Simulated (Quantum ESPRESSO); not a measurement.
# ZnSe (Stilleite): zone-centre phonons, part 2 of 2

Which modes does ZnSe (Stilleite) have at the zone centre?

Quantum ESPRESSO 7.5; DFT LDA, scalar-relativistic, plane waves, PseudoDojo norm-conserving pseudopotentials.

So far. Step 2 (A first look): A gap of 1.0 eV opens on this mesh, so the crystal is taken as an insulator; the start stands at -3.5 GPa. Step 4 (Self-consistent run for the response): The cell stands at -0.002 GPa, close enough for phonons. The relaxed cell has a = 5.567 Å (conventional setting).

### 5. Zone-centre response

At q = 0 one unit cell holds all displacements; symmetry groups them into irreducible representations that are solved one by one. The response to a field gives ε∞ and the Born charges, which polar modes need.

Input file ph.in:

```
phonons
 &inputph
    prefix='x',
    outdir='./tmp',
    fildyn='g.dyn',
    tr2_ph=1.0d-18,
    epsil=.true.,
 /
0.000000000000 0.000000000000 0.000000000000
```

Command:

```
$ OMP_NUM_THREADS=1 mpirun -n 4 ph.x -nk 4 -in ph.in > ph.out
```

Output:

```text
[banners, grids, parts of the stress and lines that vanish by symmetry left out]
[banner, memory and clock lines left out]
Program PHONON v.7.5

     ./tmp/x.save/

     IMPORTANT: XC functional enforced from input :
     Exchange-correlation= PW
                           (   1   4   0   0   0   0   0)
     Any further DFT definition will be discarded
     Please, verify this is what you really want

     G-vector sticks info

     Reading collected, re-writing distributed wavefunctions in ./tmp/

     Number and degeneracy of irreps per q-point
       N         xq(1)         xq(2)         xq(3)   N irreps
       1   0.000000000   0.000000000   0.000000000       2
        3   3

     Calculation of q =    0.0000000   0.0000000   0.0000000

     phonons

     bravais-lattice index     =            2
     lattice parameter (alat)  =      10.5194  a.u.
     unit-cell volume          =     291.0136 (a.u.)^3
     number of atoms/cell      =            2
     number of atomic types    =            2
     kinetic-energy cut-off    =      95.0000  Ry
     charge density cut-off    =     380.0000  Ry
     convergence threshold     =      1.0E-18
     beta                      =       0.7000
     number of iterations used =            4
     Exchange-correlation= PW
                           (   1   4   0   0   0   0   0)

     celldm(1)=   10.51940  celldm(2)=    0.00000  celldm(3)=    0.00000
     celldm(4)=    0.00000  celldm(5)=    0.00000  celldm(6)=    0.00000

     crystal axes: (cart. coord. in units of alat)
               a(1) = ( -0.5000  0.0000  0.5000 )
               a(2) = (  0.0000  0.5000  0.5000 )
               a(3) = ( -0.5000  0.5000  0.0000 )

     reciprocal axes: (cart. coord. in units 2 pi/alat)
               b(1) = ( -1.0000 -1.0000  1.0000 )
               b(2) = (  1.0000  1.0000  1.0000 )
               b(3) = ( -1.0000  1.0000 -1.0000 )

     Atoms inside the unit cell:

     Cartesian axes

     site n.  atom      mass           positions (alat units)
        1  Zn     65.3800   tau(    1) = (    0.00000    0.00000    0.00000  )
        2  Se     78.9710   tau(    2) = (   -0.25000    0.25000    0.25000  )

     Computing dynamical matrix for
                    q = (   0.0000000   0.0000000   0.0000000 )

     25 Sym.Ops. (with q -> -q+G )

     G cutoff = 1065.1383  (  36325 G-vectors)     FFT grid: ( 48, 48, 48)
     number of k points=    29
                       cart. coord. in units 2pi/alat
        k(    1) = (   0.0000000   0.0000000   0.0000000), wk =   0.0039062
        k(    2) = (  -0.1250000   0.1250000  -0.1250000), wk =   0.0312500
        k(    3) = (  -0.2500000   0.2500000  -0.2500000), wk =   0.0312500
        [... further k-points left out ...]

     PseudoPot. # 1 for Zn read from file:
     ./pseudo/Zn.upf
     Pseudo is Norm-conserving + core correction, Zval = 20.0
     Using radial grid of 1296 points,  6 beta functions with:
                l(1) =   0
                l(2) =   0
                l(3) =   1
                l(4) =   1
                l(5) =   2
                l(6) =   2

     PseudoPot. # 2 for Se read from file:
     ./pseudo/Se.upf
     Pseudo is Norm-conserving + core correction, Zval = 16.0
     Using radial grid of 1198 points,  6 beta functions with:
                l(1) =   0
                l(2) =   0
                l(3) =   1
                l(4) =   1
                l(5) =   2
                l(6) =   2

     Mode symmetry, T_d (-43m)  point group:

     Electric field:
     Dielectric constant
     Born effective charges as d Force / d E

     Atomic displacements:
     There are    2 irreducible representations

     Representation     1      3 modes -  To be done

     Representation     2      3 modes -  To be done

     Alpha used in Ewald sum =   2.8000

     Electric Fields Calculation

      iter #   1   av.it.:   7.9
      thresh= 1.000E-02 alpha_mix =  0.700 |ddv_scf|^2 =  5.516E-08

      iter #   2   av.it.:  16.8
      thresh= 2.349E-05 alpha_mix =  0.700 |ddv_scf|^2 =  4.381E-09

      iter #   3   av.it.:  16.6
      thresh= 6.619E-06 alpha_mix =  0.700 |ddv_scf|^2 =  1.556E-10

      iter #   4   av.it.:  16.7
      thresh= 1.247E-06 alpha_mix =  0.700 |ddv_scf|^2 =  2.212E-12

      iter #   5   av.it.:  16.4
      thresh= 1.487E-07 alpha_mix =  0.700 |ddv_scf|^2 =  7.829E-14

      iter #   6   av.it.:  16.9
      thresh= 2.798E-08 alpha_mix =  0.700 |ddv_scf|^2 =  2.903E-16

      iter #   7   av.it.:  17.2
      thresh= 1.704E-09 alpha_mix =  0.700 |ddv_scf|^2 =  7.823E-18

      iter #   8   av.it.:  17.6
      thresh= 2.797E-10 alpha_mix =  0.700 |ddv_scf|^2 =  2.379E-20

     End of electric fields calculation

          Dielectric constant in cartesian axis

          (       8.348481907       0.000000000       0.000000000 )
          (       0.000000000       8.348481907       0.000000000 )
          (       0.000000000       0.000000000       8.348481907 )

          Effective charges (d Force / dE) in cartesian axis without acoustic sum rule applied (asr)

           atom    1  Zn    Mean Z*:        1.97900
      Ex  (        1.97900        0.00000       -0.00000 )
      Ey  (        0.00000        1.97900        0.00000 )
      Ez  (       -0.00000        0.00000        1.97900 )
           atom    2  Se    Mean Z*:       -2.03014
      Ex  (       -2.03014        0.00000       -0.00000 )
      Ey  (        0.00000       -2.03014       -0.00000 )
      Ez  (       -0.00000       -0.00000       -2.03014 )

          Effective charges Sum: Mean:       -0.05114
             -0.05114        0.00000       -0.00000
              0.00000       -0.05114       -0.00000
             -0.00000        0.00000       -0.05114

          Effective charges (d Force / dE) in cartesian axis with asr applied:
           atom    1  Zn    Mean Z*:        2.00457
      E*x (        2.00457        0.00000       -0.00000 )
      E*y (        0.00000        2.00457        0.00000 )
      E*z (       -0.00000        0.00000        2.00457 )
           atom    2  Se    Mean Z*:       -2.00457
      E*x (       -2.00457        0.00000        0.00000 )
      E*y (       -0.00000       -2.00457       -0.00000 )
      E*z (        0.00000       -0.00000       -2.00457 )

     Representation #   1 modes #   1   2   3

     Self-consistent Calculation

      iter #   1   av.it.:  10.2
      thresh= 1.000E-02 alpha_mix =  0.700 |ddv_scf|^2 =  4.040E-06

      iter #   2   av.it.:  16.8
      thresh= 2.010E-04 alpha_mix =  0.700 |ddv_scf|^2 =  9.569E-07

      iter #   3   av.it.:  16.4
      thresh= 9.782E-05 alpha_mix =  0.700 |ddv_scf|^2 =  5.877E-10

      iter #   4   av.it.:  16.6
      thresh= 2.424E-06 alpha_mix =  0.700 |ddv_scf|^2 =  8.658E-12

      iter #   5   av.it.:  16.9
      thresh= 2.942E-07 alpha_mix =  0.700 |ddv_scf|^2 =  2.570E-13

      iter #   6   av.it.:  16.9
      thresh= 5.070E-08 alpha_mix =  0.700 |ddv_scf|^2 =  2.955E-15

[...]
End of self-consistent calculation

     Convergence has been achieved

     Representation #   2 modes #   4   5   6

     Self-consistent Calculation

[...]
iter #   3   av.it.:  16.9
      thresh= 8.364E-05 alpha_mix =  0.700 |ddv_scf|^2 =  2.308E-09

      iter #   4   av.it.:  17.5
      thresh= 4.805E-06 alpha_mix =  0.700 |ddv_scf|^2 =  2.993E-10

      iter #   5   av.it.:  17.2
      thresh= 1.730E-06 alpha_mix =  0.700 |ddv_scf|^2 =  1.352E-12

      iter #   6   av.it.:  17.6
      thresh= 1.163E-07 alpha_mix =  0.700 |ddv_scf|^2 =  6.174E-15

      iter #   7   av.it.:  17.4
      thresh= 7.857E-09 alpha_mix =  0.700 |ddv_scf|^2 =  1.868E-16

      iter #   8   av.it.:  17.8
      thresh= 1.367E-09 alpha_mix =  0.700 |ddv_scf|^2 =  1.756E-18

      iter #   9   av.it.:  17.8
      thresh= 1.325E-10 alpha_mix =  0.700 |ddv_scf|^2 =  5.443E-20

     End of self-consistent calculation

     Convergence has been achieved

     Number of q in the star =    1
     List of q in the star:
          1   0.000000000   0.000000000   0.000000000

          Dielectric constant in cartesian axis

          (       8.348481907       0.000000000       0.000000000 )
          (       0.000000000       8.348481907       0.000000000 )
          (       0.000000000       0.000000000       8.348481907 )

          Effective charges (d Force / dE) in cartesian axis without acoustic sum rule applied (asr)

           atom    1  Zn    Mean Z*:        1.97900
      Ex  (        1.97900        0.00000       -0.00000 )
      Ey  (        0.00000        1.97900        0.00000 )
      Ez  (       -0.00000        0.00000        1.97900 )
           atom    2  Se    Mean Z*:       -2.03014
      Ex  (       -2.03014        0.00000       -0.00000 )
      Ey  (        0.00000       -2.03014       -0.00000 )
      Ez  (       -0.00000       -0.00000       -2.03014 )

          Effective charges Sum: Mean:       -0.05114
             -0.05114        0.00000       -0.00000
              0.00000       -0.05114       -0.00000
             -0.00000        0.00000       -0.05114

          Effective charges (d Force / dE) in cartesian axis with asr applied:
           atom    1  Zn    Mean Z*:        2.00457
      E*x (        2.00457        0.00000       -0.00000 )
      E*y (        0.00000        2.00457        0.00000 )
      E*z (       -0.00000        0.00000        2.00457 )
           atom    2  Se    Mean Z*:       -2.00457
      E*x (       -2.00457        0.00000        0.00000 )
      E*y (       -0.00000       -2.00457       -0.00000 )
      E*z (        0.00000       -0.00000       -2.00457 )

     Diagonalizing the dynamical matrix

     q = (    0.000000000   0.000000000   0.000000000 )

 **************************************************************************
     freq (    1) =      -0.048099 [THz] =      -1.604415 [cm-1]
     freq (    2) =      -0.048099 [THz] =      -1.604415 [cm-1]
     freq (    3) =      -0.048099 [THz] =      -1.604415 [cm-1]
     freq (    4) =       6.573812 [THz] =     219.278753 [cm-1]
     freq (    5) =       6.573812 [THz] =     219.278753 [cm-1]
     freq (    6) =       6.573812 [THz] =     219.278753 [cm-1]
 **************************************************************************

     Mode symmetry, T_d (-43m)  point group:

     freq (   1-   3) =         -1.6  [cm-1]   --> T_2  G_15 P_4   I+R
     freq (   4-   6) =        219.3  [cm-1]   --> T_2  G_15 P_4   I+R
```

Wall time 8.2 min (4 MPI ranks of Arm Neoverse V1, shared host).

This step gave:

```
miss of the charge sum rule                                       : 0.05114 e
largest acoustic frequency at the zone centre before the sum rule : -1.6 cm⁻¹
highest optical zone-centre mode (no LO-TO term)                  : 219.3 cm⁻¹
lowest optical zone-centre mode                                   : 219.3 cm⁻¹
mean high-frequency dielectric constant                           : 8.348
largest Born charge in size (third of the trace)                  : 2.030 e
```

Born charge (rows field, columns displacement), before the sum rule (e), principal values of the symmetric part by kind of site:

| atom | atoms with these values | low | middle | high | mean |
| --- | --- | --- | --- | --- | --- |
| Zn1 | 1 | 1.98 | 1.98 | 1.98 | 1.98 |
| Se2 | 1 | -2.03 | -2.03 | -2.03 | -2.03 |

In full for Zn1:

```
1.98 0.00 0.00
0.00 1.98 0.00
0.00 0.00 1.98
```

High-frequency dielectric tensor:

```
8.35 0.00 0.00
0.00 8.35 0.00
0.00 0.00 8.35
```

The acoustic modes at Γ come out as far as 1.6 cm⁻¹ from zero, where they should vanish, a small numerical error; the Born charges miss their sum rule by 0.051 e, too much: mesh or cutoff is short for the field response.

### 6. Modes with the sum rule

A rigid shift of the crystal must cost nothing, but grids and finite bases break this; the acoustic sum rule is imposed before the matrix is diagonalised again. With Born charges the intensities follow, and the static dielectric tensor.

Input file dynmat.in:

```
 &input
    fildyn='g.dyn',
    asr='simple',
    fileig='dynmat.eig',
    lperm=.true.,
 /
```

Command:

```
$ dynmat.x -in dynmat.in > dynmat.out
```

Output:

```text
[banner, memory and clock lines left out]
Program DYNMAT v.7.5

     Reading Dynamical Matrix from file g.dyn
     ...Force constants read
     ...epsilon and Z* read
     A direction for q was not specified:TO-LO splitting will be absent

     Polarizability (A^3 units)
     multiply by 0.289898 for Clausius-Mossotti correction
        25.217638    0.000000    0.000000
         0.000000   25.217638    0.000000
         0.000000    0.000000   25.217638

     IR activities are in (D/A)^2/amu units

# mode   [cm-1]    [THz]      IR
    1      0.00    0.0000    0.0000
    2      0.00    0.0000    0.0000
    3      0.00    0.0000    0.0000
    4    219.28    6.5739    2.5919
    5    219.28    6.5739    2.5919
    6    219.28    6.5739    2.5919

Electronic dielectric permittivity tensor (relative, adimensional)
         8.348482    0.000000    0.000000
         0.000000    8.348482    0.000000
         0.000000    0.000000    8.348482

 ... with zone-center polar mode contributions
        11.014419    0.000000    0.000000
         0.000000   11.014419    0.000000
         0.000000    0.000000   11.014419
```

The job ended after 0.45 s (1 thread).

This step gave:

- mean static dielectric constant: 11.01

Unit eigenvectors of the mass-weighted matrix after the sum rule; no LO-TO term. The modes at Γ (shares of kinetic energy by element, %):

| mode | frequency (cm⁻¹) | symmetry | Zn % | Se % |
| --- | --- | --- | --- | --- |
| 1 | 0.0 | acoustic | 45 | 55 |
| 2 | 0.0 | acoustic | 45 | 55 |
| 3 | 0.0 | acoustic | 45 | 55 |
| 4 | 219.3 | T2 | 55 | 45 |
| 5 | 219.3 | T2 | 55 | 45 |
| 6 | 219.3 | T2 | 55 | 45 |

Displacements in mode 5 (219.3 cm⁻¹), the largest set to 1:
```
Zn1  0.00  0.00  1.00
Se2  0.00  0.00 -0.83
```

Degenerate modes summed, no LO-TO term. Lines of the infrared spectrum (strongest = 100):

| position (cm⁻¹) | lines merged | label | IR intensity, relative |
| --- | --- | --- | --- |
| 219 | 3 | T2 | 100 |

Static dielectric tensor (ions relaxed, fixed cell):

```
11.01  0.00  0.00
 0.00 11.01  0.00
 0.00  0.00 11.01
```

The rule moves no optical mode by more than 0.1 cm⁻¹.

### 7. The LO-TO splitting (1 0 0)

A longitudinal polar mode sets up a macroscopic field that stiffens it; the term hangs on the direction from which q goes to zero.

Input file dynmat.in:

```
 &input
    fildyn='g.dyn',
    asr='simple',
    fileig='dynmat.eig',
    q(1)=1.0,
    q(2)=0.0,
    q(3)=0.0,
 /
```

Command:

```
$ dynmat.x -in dynmat.in > dynmat.out
```

Output:

```text
[banner, memory and clock lines left out]
Program DYNMAT v.7.5

     Reading Dynamical Matrix from file g.dyn
     ...Force constants read
     ...epsilon and Z* read

     Polarizability (A^3 units)
     multiply by 0.289898 for Clausius-Mossotti correction
        25.217638    0.000000    0.000000
         0.000000   25.217638    0.000000
         0.000000    0.000000   25.217638

     IR activities are in (D/A)^2/amu units

# mode   [cm-1]    [THz]      IR
    1      0.00    0.0000    0.0000
    2      0.00    0.0000    0.0000
    3      0.00    0.0000    0.0000
    4    219.28    6.5739    2.5919
    5    219.28    6.5739    2.5919
    6    251.87    7.5509    2.5919
```

The job ended after 0.45 s (1 thread).

Numbers from this step:

| Item | Value |
| --- | --- |
| highest mode moved by the LO-TO term | 251.9 cm⁻¹ |

Zone-centre frequencies as printed; negative means imaginary. Modes:

| mode | frequency (cm⁻¹) |
| --- | --- |
| 1 | 0 |
| 2 | 0 |
| 3 | 0 |
| 4 | 219.3 |
| 5 | 219.3 |
| 6 | 251.9 |

The field moves one mode, from 219 to 252 cm⁻¹; the others stay.

### 8. Results

```
space group after relaxation                                                            : F-43m
volume per atom                                                                         : 21.6 Å³
gap on the k-mesh                                                                       : 1.25 eV
highest optical zone-centre mode (no LO-TO term)                                        : 219.3 cm⁻¹
highest mode moved by the LO-TO term (probably not converged in the k mesh)             : 251.9 cm⁻¹
mean high-frequency dielectric constant (probably not converged in the k mesh)          : 8.35
largest Born charge in size (third of the trace) (probably not converged in the k mesh) : 2.03 e
mean static dielectric constant (probably not converged in the k mesh)                  : 11.0
imaginary optical modes at the zone centre (no q mesh in this session)                  : none
```

What this shows: At the LDA level the optical modes of ZnSe (Stilleite) at the zone centre (no LO-TO term) lie at 219 cm⁻¹. Along the directions run, the highest mode that the macroscopic field moves lies at 252 cm⁻¹. Lattice motion raises the mean dielectric constant from 8.348 to 11.01. The Born charges miss their sum rule by 0.051 e, a sign that the k mesh or the cutoff is short for the field response. ε∞, the Born charges and what follows from them are probably not converged in the k mesh. The Lyddane-Sachs-Teller relation holds: (ωLO/ωTO)² is 1.32 and ε₀/ε∞ is 1.32. These are harmonic frequencies at zero temperature: anharmonic shifts and linewidths and thermal expansion are left out.

Comparison with the measured values:

| quantity | measured | LDA PseudoDojo norm-conserving, Quantum ESPRESSO |
| --- | --- | --- |
| Raman mode, TO (cm⁻¹) | 207 | 219 (+5.9 %) |

Measured values from arxiv:2008.07187 (2020).

How well it matches: The Raman mode is off by +5.9 %: fair agreement. The grades are ours: good and fair within 3 and 7 % for the Raman mode. For Raman mode the calculation has a static lattice, without zero-point motion or thermal expansion. Limits of convergence are named above.

[Host names and launcher messages were left out of these logs when they were recorded.]

[Logs are printed without paths, hosts, clocks, repeated set-up lines and the standing remarks that a program may print on its own settings, such as how far it seeks lower states.]

[Hosts, paths, dates, database ids (printed as entryN), source tags and the programs' standing remarks are cut or masked in the printed files.]
